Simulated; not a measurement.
## Magnetic state of LiMnF4 from several starts

A self-consistent run ends on one state, which hangs on the start. Several orders of LiMnF4 are therefore started and their energies compared.

Calculated with an electronic-structure code; PBEsol with U = 4 eV on Mn d; plane-wave spin-polarised DFT, collinear, default PAW files, self-consistent single point.

Report form: the programs' logs are mostly left out.

## Step 1: Set-up

The structure is monoclinic, space group C2/m (No. 12). The conventional cell has a = 6.563 Å, b = 6.241 Å, c = 3.119 Å, α = 90.00°, β = 93.26°, γ = 90.00°. Li has 6 F at 2.00 to 2.02 Å nearest. Nearest to Mn lie 6 F at 1.83 to 2.16 Å. Nearest to F lie 1 Mn at 1.83 Å and 2 Li at 2.02 Å. F has 2 Mn at 1.88 to 2.16 Å and 1 Li at 2.00 Å nearest. Farther neighbours and most contacts between anions are not listed.

## Step 2: Run 1 (ferro +)

The density is converged from the given moments; the state reached depends on that start.

All moments start parallel, the simplest order.

input.yaml reads:

```yaml
crystal:
  lattice:
    - [3.2816135903, -3.12049215, 0.0]
    - [3.2816135903, 3.12049215, 0.0]
    - [-0.1775902167, 0.0, 3.1137559611]
  atoms:
    - { symbol: Li, position: [0.5, 0.5, 0.0] }
    - { symbol: Mn, position: [0.0, 0.0, 0.5], spin: 4.5 }
    - { symbol: F, position: [0.29304936, 0.70695064, 0.5] }
    - { symbol: F, position: [0.70695064, 0.29304936, 0.5] }
    - { symbol: F, position: [0.19548876, 0.19548876, 0.96662541] }
    - { symbol: F, position: [0.80451124, 0.80451124, 0.03337459] }
magnetization:
  spin_polarized: true
kpoints:
  mp_grid: { grid: [8, 8, 10] }
hamiltonian:
  xc: pbesol
  hubbard:
    sites: [{ species: Mn, l: d, u_eff: 4.0 }]
    projectors: ortho-atomic
scf:
  occupations: { method: fermi_dirac, width: 0.05 }
checkpoint:
  write: ground.run
  compress: false
  write_wavefunctions: false
  write_every: 100000
```

The run is started by

```bash
> dft run input.yaml --threads 4 --pin off --max-ram 8192MiB --backend cpu --events-out ev --progress --plain --runs-dir out
```

Run time: 25 s. Hardware: 4 threads of Arm Neoverse V1, shared host; peak memory 0.85 GiB; 89 s of CPU time.

Site moment by atom:

| atom | site moment (μB) |
| --- | --- |
| Li1 | 0.00 |
| Mn2 | 3.25 |
| F3 | 0.00 |
| F4 | 0.00 |
| F5 | 0.04 |
| F6 | 0.04 |

The run ends ferromagnetic, with moments up to 3.25 μB.

## Step 3: Start 2: antiferro q=(1/2,1/2,1/2) +−

Wavevectors q are in fractions of the reciprocal vectors of the first cell as typed.

Opposed moments come next.

To compare like with like, the orbital state of the lowest run so far is carried over.

This order needs a doubled cell of 12 atoms.

input.yaml reads:

```yaml
crystal:
  lattice:
    - [6.5632271806, -6.2409843, 0.0]
    - [6.5632271806, 0.0, 0.0]
    - [3.1040233736, -3.12049215, 3.1137559611]
  atoms:
    - { symbol: Li, position: [0.0, 0.5, 0.0] }
    - { symbol: Li, position: [0.5, 0.5, 0.0] }
    - { symbol: Mn, position: [0.75, 0.0, 0.5], spin: 4.5 }
    - { symbol: Mn, position: [0.25, 0.0, 0.5], spin: -4.5 }
    - { symbol: F, position: [0.54304936, 0.70695064, 0.5] }
    - { symbol: F, position: [0.04304936, 0.70695064, 0.5] }
    - { symbol: F, position: [0.95695064, 0.29304936, 0.5] }
    - { symbol: F, position: [0.45695064, 0.29304936, 0.5] }
    - { symbol: F, position: [0.516687295, 0.19548876, 0.96662541] }
    - { symbol: F, position: [0.016687295, 0.19548876, 0.96662541] }
    - { symbol: F, position: [0.983312705, 0.80451124, 0.03337459] }
    - { symbol: F, position: [0.483312705, 0.80451124, 0.03337459] }
magnetization:
  spin_polarized: true
kpoints:
  mp_grid: { grid: [7, 7, 14] }
hamiltonian:
  xc: pbesol
  hubbard:
    occupation_matrices:
      a1_more:
        matrix:
          - [0.8369, 0.1223, 0.0, -0.2268, 0.0]
          - [0.1223, 0.8981, 0.0, 0.1678, 0.0]
          - [0.0, 0.0, 0.9966, 0.0, 0.0007]
          - [-0.2268, 0.1678, 0.0, 0.6751, 0.0]
          - [0.0, 0.0, 0.0007, 0.0, 0.996]
      a1_less:
        matrix:
          - [0.1105, -0.0275, 0.0, 0.0874, 0.0]
          - [-0.0275, 0.1465, 0.0, -0.0354, 0.0]
          - [0.0, 0.0, 0.086, 0.0, -0.012]
          - [0.0874, -0.0354, 0.0, 0.1688, 0.0]
          - [0.0, 0.0, -0.012, 0.0, 0.0833]
    sites:
      - { site: 2, l: d, u_eff: 4.0, starting_ns: [{ spin: up, occupation_matrix: a1_more }, { spin: down, occupation_matrix: a1_less }] }
      - { site: 3, l: d, u_eff: 4.0, starting_ns: [{ spin: up, occupation_matrix: a1_less }, { spin: down, occupation_matrix: a1_more }] }
    projectors: ortho-atomic
scf:
  occupations: { method: fermi_dirac, width: 0.05 }
  lower_state_search: "off"
checkpoint:
  write: ground.run
  compress: false
  write_wavefunctions: false
  write_every: 100000
```

Elapsed: 41 s, on 4 threads; peak memory 2.3 GiB; 2.6 min of CPU time.

Site moment by atom:

| atom | site moment (μB) |
| --- | --- |
| Li1 | 0.00 |
| Li2 | 0.00 |
| Mn3 | 3.24 |
| Mn4 | -3.24 |
| F5 | 0.00 |
| F6 | 0.00 |
| F7 | 0.00 |
| F8 | 0.00 |
| F9 | -0.04 |
| F10 | 0.04 |
| F11 | -0.04 |
| F12 | 0.04 |

The run ends antiferromagnetic, with moments up to 3.24 μB, 1.23 meV an atom above the first run in free energy.

## Step 4: Start 3: antiferro q=(0,0,1/2) +−

A self-consistent run from these starting moments shows which magnetic state they lead to.

The shells start from the occupation matrices of the lowest run so far, in the hope that the orders share one orbital state.

The cell is doubled to 12 atoms to hold this order.

This run holds the same structure in another cell (a 9.057 → 4.528 Å, b 6.563 → 4.528 Å, c 5.391 → 6.238 Å, α 54.8 → 92.4°, β 35.3 → 92.4°, γ 43.6 → 87.1°).

input.yaml, the sections that differ from step 3:

```yaml
crystal:
  lattice:
    - [3.2816135903, -3.12049215, 0.0]
    - [3.2816135903, 3.12049215, 0.0]
    - [-0.3551804334, 0.0, 6.2275119222]
  atoms:
    - { symbol: Li, position: [0.5, 0.5, 0.0] }
    - { symbol: Li, position: [0.5, 0.5, 0.5] }
    - { symbol: Mn, position: [0.0, 0.0, 0.25], spin: 4.5 }
    - { symbol: Mn, position: [0.0, 0.0, 0.75], spin: -4.5 }
    - { symbol: F, position: [0.29304936, 0.70695064, 0.25] }
    - { symbol: F, position: [0.29304936, 0.70695064, 0.75] }
    - { symbol: F, position: [0.70695064, 0.29304936, 0.25] }
    - { symbol: F, position: [0.70695064, 0.29304936, 0.75] }
    - { symbol: F, position: [0.19548876, 0.19548876, 0.483312705] }
    - { symbol: F, position: [0.19548876, 0.19548876, 0.983312705] }
    - { symbol: F, position: [0.80451124, 0.80451124, 0.016687295] }
    - { symbol: F, position: [0.80451124, 0.80451124, 0.516687295] }
kpoints:
  mp_grid: { grid: [8, 8, 5] }
# magnetization, hamiltonian, scf, checkpoint: as in step 3
```

It took 39 s on 4 threads; peak memory 1.4 GiB; 2.6 min of CPU time.

Site moment by atom:

| atom | site moment (μB) |
| --- | --- |
| Li1 | 0.00 |
| Li2 | 0.00 |
| Mn3 | 3.24 |
| Mn4 | -3.24 |
| F5 | 0.00 |
| F6 | 0.00 |
| F7 | 0.00 |
| F8 | 0.00 |
| F9 | -0.04 |
| F10 | 0.04 |
| F11 | -0.04 |
| F12 | 0.04 |

The run ends antiferromagnetic, with moments up to 3.24 μB, 1.21 meV an atom above the first run in free energy.

## Step 5: Order 4, typed as antiferro q=(0,1/2,1/2) +−

To compare like with like, the orbital state of the lowest run so far is carried over.

The cell is doubled to 12 atoms to hold this order.

This run holds the same structure in another cell (b 4.528 → 9.057 Å, c 6.238 → 5.391 Å, α 92.4 → 35.3°, β 92.4 → 88.9°).

input.yaml, the sections that differ from step 4:

```yaml
crystal:
  lattice:
    - [3.2816135903, -3.12049215, 0.0]
    - [6.5632271806, 6.2409843, 0.0]
    - [3.1040233736, 3.12049215, 3.1137559611]
  atoms:
    - { symbol: Li, position: [0.5, 0.25, 0.0] }
    - { symbol: Li, position: [0.5, 0.75, 0.0] }
    - { symbol: Mn, position: [0.0, 0.75, 0.5], spin: 4.5 }
    - { symbol: Mn, position: [0.0, 0.25, 0.5], spin: -4.5 }
    - { symbol: F, position: [0.29304936, 0.10347532, 0.5] }
    - { symbol: F, position: [0.29304936, 0.60347532, 0.5] }
    - { symbol: F, position: [0.70695064, 0.89652468, 0.5] }
    - { symbol: F, position: [0.70695064, 0.39652468, 0.5] }
    - { symbol: F, position: [0.19548876, 0.614431675, 0.96662541] }
    - { symbol: F, position: [0.19548876, 0.114431675, 0.96662541] }
    - { symbol: F, position: [0.80451124, 0.385568325, 0.03337459] }
    - { symbol: F, position: [0.80451124, 0.885568325, 0.03337459] }
kpoints:
  mp_grid: { grid: [7, 6, 10] }
# magnetization, hamiltonian, scf, checkpoint: as in step 4
```

It took 45 s on 4 threads; peak memory 2.4 GiB.

The run ends antiferromagnetic, with moments up to 3.24 μB, 1.21 meV an atom above the first run in free energy.

## Step 6: Start 5: antiferro q=(1/2,1/2,0) +−

The shells start from the occupation matrices of the lowest run so far, in the hope that the orders share one orbital state.

The cell is doubled to 12 atoms to hold this order.

This run holds the same structure in another cell (a 4.528 → 9.057 Å, b 9.057 → 6.563 Å, c 5.391 → 3.119 Å, α 35.3 → 93.3°, β 88.9 → 92.4°, γ 87.1 → 43.6°).

input.yaml, the sections that differ from step 5:

```yaml
crystal:
  lattice:
    - [6.5632271806, -6.2409843, 0.0]
    - [6.5632271806, 0.0, 0.0]
    - [-0.1775902167, 0.0, 3.1137559611]
  atoms:
    - { symbol: Li, position: [0.0, 0.5, 0.0] }
    - { symbol: Li, position: [0.5, 0.5, 0.0] }
    - { symbol: Mn, position: [0.0, 0.0, 0.5], spin: 4.5 }
    - { symbol: Mn, position: [0.5, 0.0, 0.5], spin: -4.5 }
    - { symbol: F, position: [0.79304936, 0.70695064, 0.5] }
    - { symbol: F, position: [0.29304936, 0.70695064, 0.5] }
    - { symbol: F, position: [0.20695064, 0.29304936, 0.5] }
    - { symbol: F, position: [0.70695064, 0.29304936, 0.5] }
    - { symbol: F, position: [0.0, 0.19548876, 0.96662541] }
    - { symbol: F, position: [0.5, 0.19548876, 0.96662541] }
    - { symbol: F, position: [0.0, 0.80451124, 0.03337459] }
    - { symbol: F, position: [0.5, 0.80451124, 0.03337459] }
kpoints:
  mp_grid: { grid: [4, 8, 10] }
# magnetization, hamiltonian, scf, checkpoint: as in step 5
```

Wall time 21 s (4 threads); peak memory 1.4 GiB.

The run ends antiferromagnetic, with moments up to 3.25 μB.

## Step 7: Run 6 (ferro +)

The same order again, its shells started from the orbital state of the lowest run.

input.yaml reads:

```yaml
crystal:
  lattice:
    - [3.2816135903, -3.12049215, 0.0]
    - [3.2816135903, 3.12049215, 0.0]
    - [-0.1775902167, 0.0, 3.1137559611]
  atoms:
    - { symbol: Li, position: [0.5, 0.5, 0.0] }
    - { symbol: Mn, position: [0.0, 0.0, 0.5], spin: 4.5 }
    - { symbol: F, position: [0.29304936, 0.70695064, 0.5] }
    - { symbol: F, position: [0.70695064, 0.29304936, 0.5] }
    - { symbol: F, position: [0.19548876, 0.19548876, 0.96662541] }
    - { symbol: F, position: [0.80451124, 0.80451124, 0.03337459] }
magnetization:
  spin_polarized: true
kpoints:
  mp_grid: { grid: [8, 8, 10] }
hamiltonian:
  xc: pbesol
  hubbard:
    occupation_matrices:
      a1_more:
        matrix:
          - [0.8368, 0.1224, 0.0, -0.2269, 0.0]
          - [0.1224, 0.898, 0.0, 0.168, 0.0]
          - [0.0, 0.0, 0.9966, 0.0, 0.0007]
          - [-0.2269, 0.168, 0.0, 0.6749, 0.0]
          - [0.0, 0.0, 0.0007, 0.0, 0.996]
      a1_less:
        matrix:
          - [0.1105, -0.0275, 0.0, 0.0874, 0.0]
          - [-0.0275, 0.1466, 0.0, -0.0354, 0.0]
          - [0.0, 0.0, 0.0861, 0.0, -0.012]
          - [0.0874, -0.0354, 0.0, 0.1688, 0.0]
          - [0.0, 0.0, -0.012, 0.0, 0.0834]
    sites:
      - { site: 1, l: d, u_eff: 4.0, starting_ns: [{ spin: up, occupation_matrix: a1_more }, { spin: down, occupation_matrix: a1_less }] }
    projectors: ortho-atomic
scf:
  occupations: { method: fermi_dirac, width: 0.05 }
  lower_state_search: "off"
checkpoint:
  write: ground.run
  compress: false
  write_wavefunctions: false
  write_every: 100000
```

Run time: 19 s. Hardware: 4 threads; peak memory 0.84 GiB; 73 s of CPU time.

The run ends ferromagnetic, with moments up to 3.25 μB.

It ends on the same state as the earlier run of this order.

## Step 8: Run 7 (antiferro q=(0,1/2,1/2) +−)

An open shell under U can end in several orbital states, so this order is run again from the occupation matrices of the lowest run so far.

input.yaml reads:

```yaml
crystal:
  lattice:
    - [3.2816135903, -3.12049215, 0.0]
    - [6.5632271806, 6.2409843, 0.0]
    - [3.1040233736, 3.12049215, 3.1137559611]
  atoms:
    - { symbol: Li, position: [0.5, 0.25, 0.0] }
    - { symbol: Li, position: [0.5, 0.75, 0.0] }
    - { symbol: Mn, position: [0.0, 0.75, 0.5], spin: 4.5 }
    - { symbol: Mn, position: [0.0, 0.25, 0.5], spin: -4.5 }
    - { symbol: F, position: [0.29304936, 0.10347532, 0.5] }
    - { symbol: F, position: [0.29304936, 0.60347532, 0.5] }
    - { symbol: F, position: [0.70695064, 0.89652468, 0.5] }
    - { symbol: F, position: [0.70695064, 0.39652468, 0.5] }
    - { symbol: F, position: [0.19548876, 0.614431675, 0.96662541] }
    - { symbol: F, position: [0.19548876, 0.114431675, 0.96662541] }
    - { symbol: F, position: [0.80451124, 0.385568325, 0.03337459] }
    - { symbol: F, position: [0.80451124, 0.885568325, 0.03337459] }
magnetization:
  spin_polarized: true
kpoints:
  mp_grid: { grid: [7, 6, 10] }
hamiltonian:
  xc: pbesol
  hubbard:
    occupation_matrices:
      a1_more:
        matrix:
          - [0.8368, 0.1224, 0.0, -0.2269, 0.0]
          - [0.1224, 0.898, 0.0, 0.168, 0.0]
          - [0.0, 0.0, 0.9966, 0.0, 0.0007]
          - [-0.2269, 0.168, 0.0, 0.6749, 0.0]
          - [0.0, 0.0, 0.0007, 0.0, 0.996]
      a1_less:
        matrix:
          - [0.1105, -0.0275, 0.0, 0.0874, 0.0]
          - [-0.0275, 0.1466, 0.0, -0.0354, 0.0]
          - [0.0, 0.0, 0.0861, 0.0, -0.012]
          - [0.0874, -0.0354, 0.0, 0.1688, 0.0]
          - [0.0, 0.0, -0.012, 0.0, 0.0834]
    sites:
      - { site: 2, l: d, u_eff: 4.0, starting_ns: [{ spin: up, occupation_matrix: a1_more }, { spin: down, occupation_matrix: a1_less }] }
      - { site: 3, l: d, u_eff: 4.0, starting_ns: [{ spin: up, occupation_matrix: a1_less }, { spin: down, occupation_matrix: a1_more }] }
    projectors: ortho-atomic
scf:
  occupations: { method: fermi_dirac, width: 0.05 }
  lower_state_search: "off"
checkpoint:
  write: ground.run
  compress: false
  write_wavefunctions: false
  write_every: 100000
```

Elapsed: 45 s, on 4 threads; peak memory 2.4 GiB.

The run ends antiferromagnetic, with moments up to 3.24 μB, 1.21 meV an atom above the first run in free energy.

It ends on the same state as the earlier run of this order.

## Step 9: Start 8: antiferro q=(0,0,1/2) +−

The same order again, its shells started from the orbital state of the lowest run.

input.yaml, the sections that differ from step 8:

```yaml
crystal:
  lattice:
    - [3.2816135903, -3.12049215, 0.0]
    - [3.2816135903, 3.12049215, 0.0]
    - [-0.3551804334, 0.0, 6.2275119222]
  atoms:
    - { symbol: Li, position: [0.5, 0.5, 0.0] }
    - { symbol: Li, position: [0.5, 0.5, 0.5] }
    - { symbol: Mn, position: [0.0, 0.0, 0.25], spin: 4.5 }
    - { symbol: Mn, position: [0.0, 0.0, 0.75], spin: -4.5 }
    - { symbol: F, position: [0.29304936, 0.70695064, 0.25] }
    - { symbol: F, position: [0.29304936, 0.70695064, 0.75] }
    - { symbol: F, position: [0.70695064, 0.29304936, 0.25] }
    - { symbol: F, position: [0.70695064, 0.29304936, 0.75] }
    - { symbol: F, position: [0.19548876, 0.19548876, 0.483312705] }
    - { symbol: F, position: [0.19548876, 0.19548876, 0.983312705] }
    - { symbol: F, position: [0.80451124, 0.80451124, 0.016687295] }
    - { symbol: F, position: [0.80451124, 0.80451124, 0.516687295] }
kpoints:
  mp_grid: { grid: [8, 8, 5] }
# magnetization, hamiltonian, scf, checkpoint: as in step 8
```

Elapsed: 39 s, on 4 threads; peak memory 1.4 GiB; 2.5 min of CPU time.

The run ends antiferromagnetic, with moments up to 3.24 μB, 1.21 meV an atom above the first run in free energy.

It ends on the same state as the earlier run of this order.

## Step 10: Order 9, typed as antiferro q=(1/2,1/2,1/2) +−

An open shell under U can end in several orbital states, so this order is run again from the occupation matrices of the lowest run so far.

input.yaml, the sections that differ from step 9:

```yaml
crystal:
  lattice:
    - [6.5632271806, -6.2409843, 0.0]
    - [6.5632271806, 0.0, 0.0]
    - [3.1040233736, -3.12049215, 3.1137559611]
  atoms:
    - { symbol: Li, position: [0.0, 0.5, 0.0] }
    - { symbol: Li, position: [0.5, 0.5, 0.0] }
    - { symbol: Mn, position: [0.75, 0.0, 0.5], spin: 4.5 }
    - { symbol: Mn, position: [0.25, 0.0, 0.5], spin: -4.5 }
    - { symbol: F, position: [0.54304936, 0.70695064, 0.5] }
    - { symbol: F, position: [0.04304936, 0.70695064, 0.5] }
    - { symbol: F, position: [0.95695064, 0.29304936, 0.5] }
    - { symbol: F, position: [0.45695064, 0.29304936, 0.5] }
    - { symbol: F, position: [0.516687295, 0.19548876, 0.96662541] }
    - { symbol: F, position: [0.016687295, 0.19548876, 0.96662541] }
    - { symbol: F, position: [0.983312705, 0.80451124, 0.03337459] }
    - { symbol: F, position: [0.483312705, 0.80451124, 0.03337459] }
kpoints:
  mp_grid: { grid: [7, 7, 14] }
# magnetization, hamiltonian, scf, checkpoint: as in step 9
```

Elapsed: 42 s, on 4 threads; peak memory 2.3 GiB.

The run ends antiferromagnetic, with moments up to 3.24 μB, 1.23 meV an atom above the first run in free energy.

It ends on the same state as the earlier run of this order.

## Step 11: Ranking

Lowest of the starts tried; no proof of the ground state. Ranking, by row:

| typed order | final state | order kept | energy over the lowest (meV an atom) | energy (meV a magnetic atom) | largest moment (μB) | net moment (μB a cell) | atoms |
| --- | --- | --- | --- | --- | --- | --- | --- |
| antiferro q=(1/2,1/2,0) +- | antiferromagnetic | yes | 0 | 0 | 3.251 | 0 | 12 |
| ferro + | ferromagnetic | yes | 0.028 | 0.167 | 3.252 | 4 | 6 |
| antiferro q=(0,1/2,1/2) +- | antiferromagnetic | yes | 1.234 | 7.401 | 3.245 | 0 | 12 |
| antiferro q=(0,0,1/2) +- | antiferromagnetic | yes | 1.237 | 7.423 | 3.244 | 0 | 12 |
| antiferro q=(1/2,1/2,1/2) +- | antiferromagnetic | yes | 1.263 | 7.576 | 3.245 | 0 | 12 |

## Step 12: Check by the couplings

Couplings from a run on the lowest state (constrained moments), the nearest shells, then any above a tenth of the largest J:

| pair | distance (Å) | mean J (meV) | range within the shell (meV) |
| --- | --- | --- | --- |
| Mn–Mn | 3.12 | 2.74 | 0 |
| Mn–Mn | 4.53 | -0.0146 | 0 |
| Mn–Mn | 5.39 | -0.0145 | 0 |
| Mn–Mn | 5.60 | 0.00318 | 0 |
| Mn–Mn | 6.24 | -0.0161 | 0.067 |
| Mn–Mn | 6.56 | -4.9e-4 | 0 |
| Mn–Mn | 6.98 | -0.00268 | 0 |
| Mn–Mn | 7.10 | 0.0021 | 0 |

With E = −Σ J e·e over ordered pairs, summed pair by pair out to 11.77 Å, the orders cost (meV a magnetic atom):

| typed order | self-consistent | from the couplings |
| --- | --- | --- |
| antiferro q=(1/2,1/2,0) +- | 0.0 | 0.0 |
| ferro + | 0.2 | 0.2 |
| antiferro q=(0,1/2,1/2) +- | 7.4 | 10.9 |
| antiferro q=(0,0,1/2) +- | 7.4 | 11.1 |
| antiferro q=(1/2,1/2,1/2) +- | 7.6 | 11.0 |

## Step 13: What came out

- lowest state found: antiferromagnetic (typed antiferro q=(1/2,1/2,0) +−)
- largest site moment in that state: 3.25 μB
- net moment a cell in that state: 0 μB
- next state: ferromagnetic, 0.167 meV a magnetic atom higher

What this shows: Of the runs that finished, the antiferromagnetic state from the start «antiferro q=(1/2,1/2,0) +−» lies lowest, with moments up to 3.25 μB, 0.17 meV a magnetic atom below the next, a ferromagnetic state. The two lowest states lie so close that the mesh, the functional or spin–orbit coupling could swap them. The moments on Mn change by no more than 1 % between the orders, so they keep their size. A coupling run on the lowest state with moments reads a negative rotation (-0.23 meV a cell at q = (0.25, -0.12, 0.00) of its cell, a point of a coarse mesh), so another order, collinear or not, may lie lower; for orders in the ranking the self-consistent energies outweigh this reading. The couplings rank the orders otherwise than the self-consistent runs; why was not tested.

To bear in mind: The k meshes of the cells are not all equivalent, which blurs small differences. Only 5 distinct collinear end states were compared; further patterns, canted and longer-period orders are not in the ranking. The cell is a computed entry of a database, at its computed volume; whether it is the phase that this substance takes at low temperature was not checked, so the results belong to this structure alone. The program's own search for lower states was off in the run that this rests on.

[Logs and program files are shortened in this print: banners, set-up blocks, solver, clock and traceback lines can be left out without a mark of their own.]

[Logs are printed without paths, hosts, clocks, repeated set-up lines and the standing remarks that a program may print on its own settings, such as how far it seeks lower states.]

[Hosts, paths, dates, database ids (printed as entryN), source tags and the programs' standing remarks are cut or masked in the printed files.]

[Where a cell is said to come from a database of computed structures, the database is the Materials Project.]
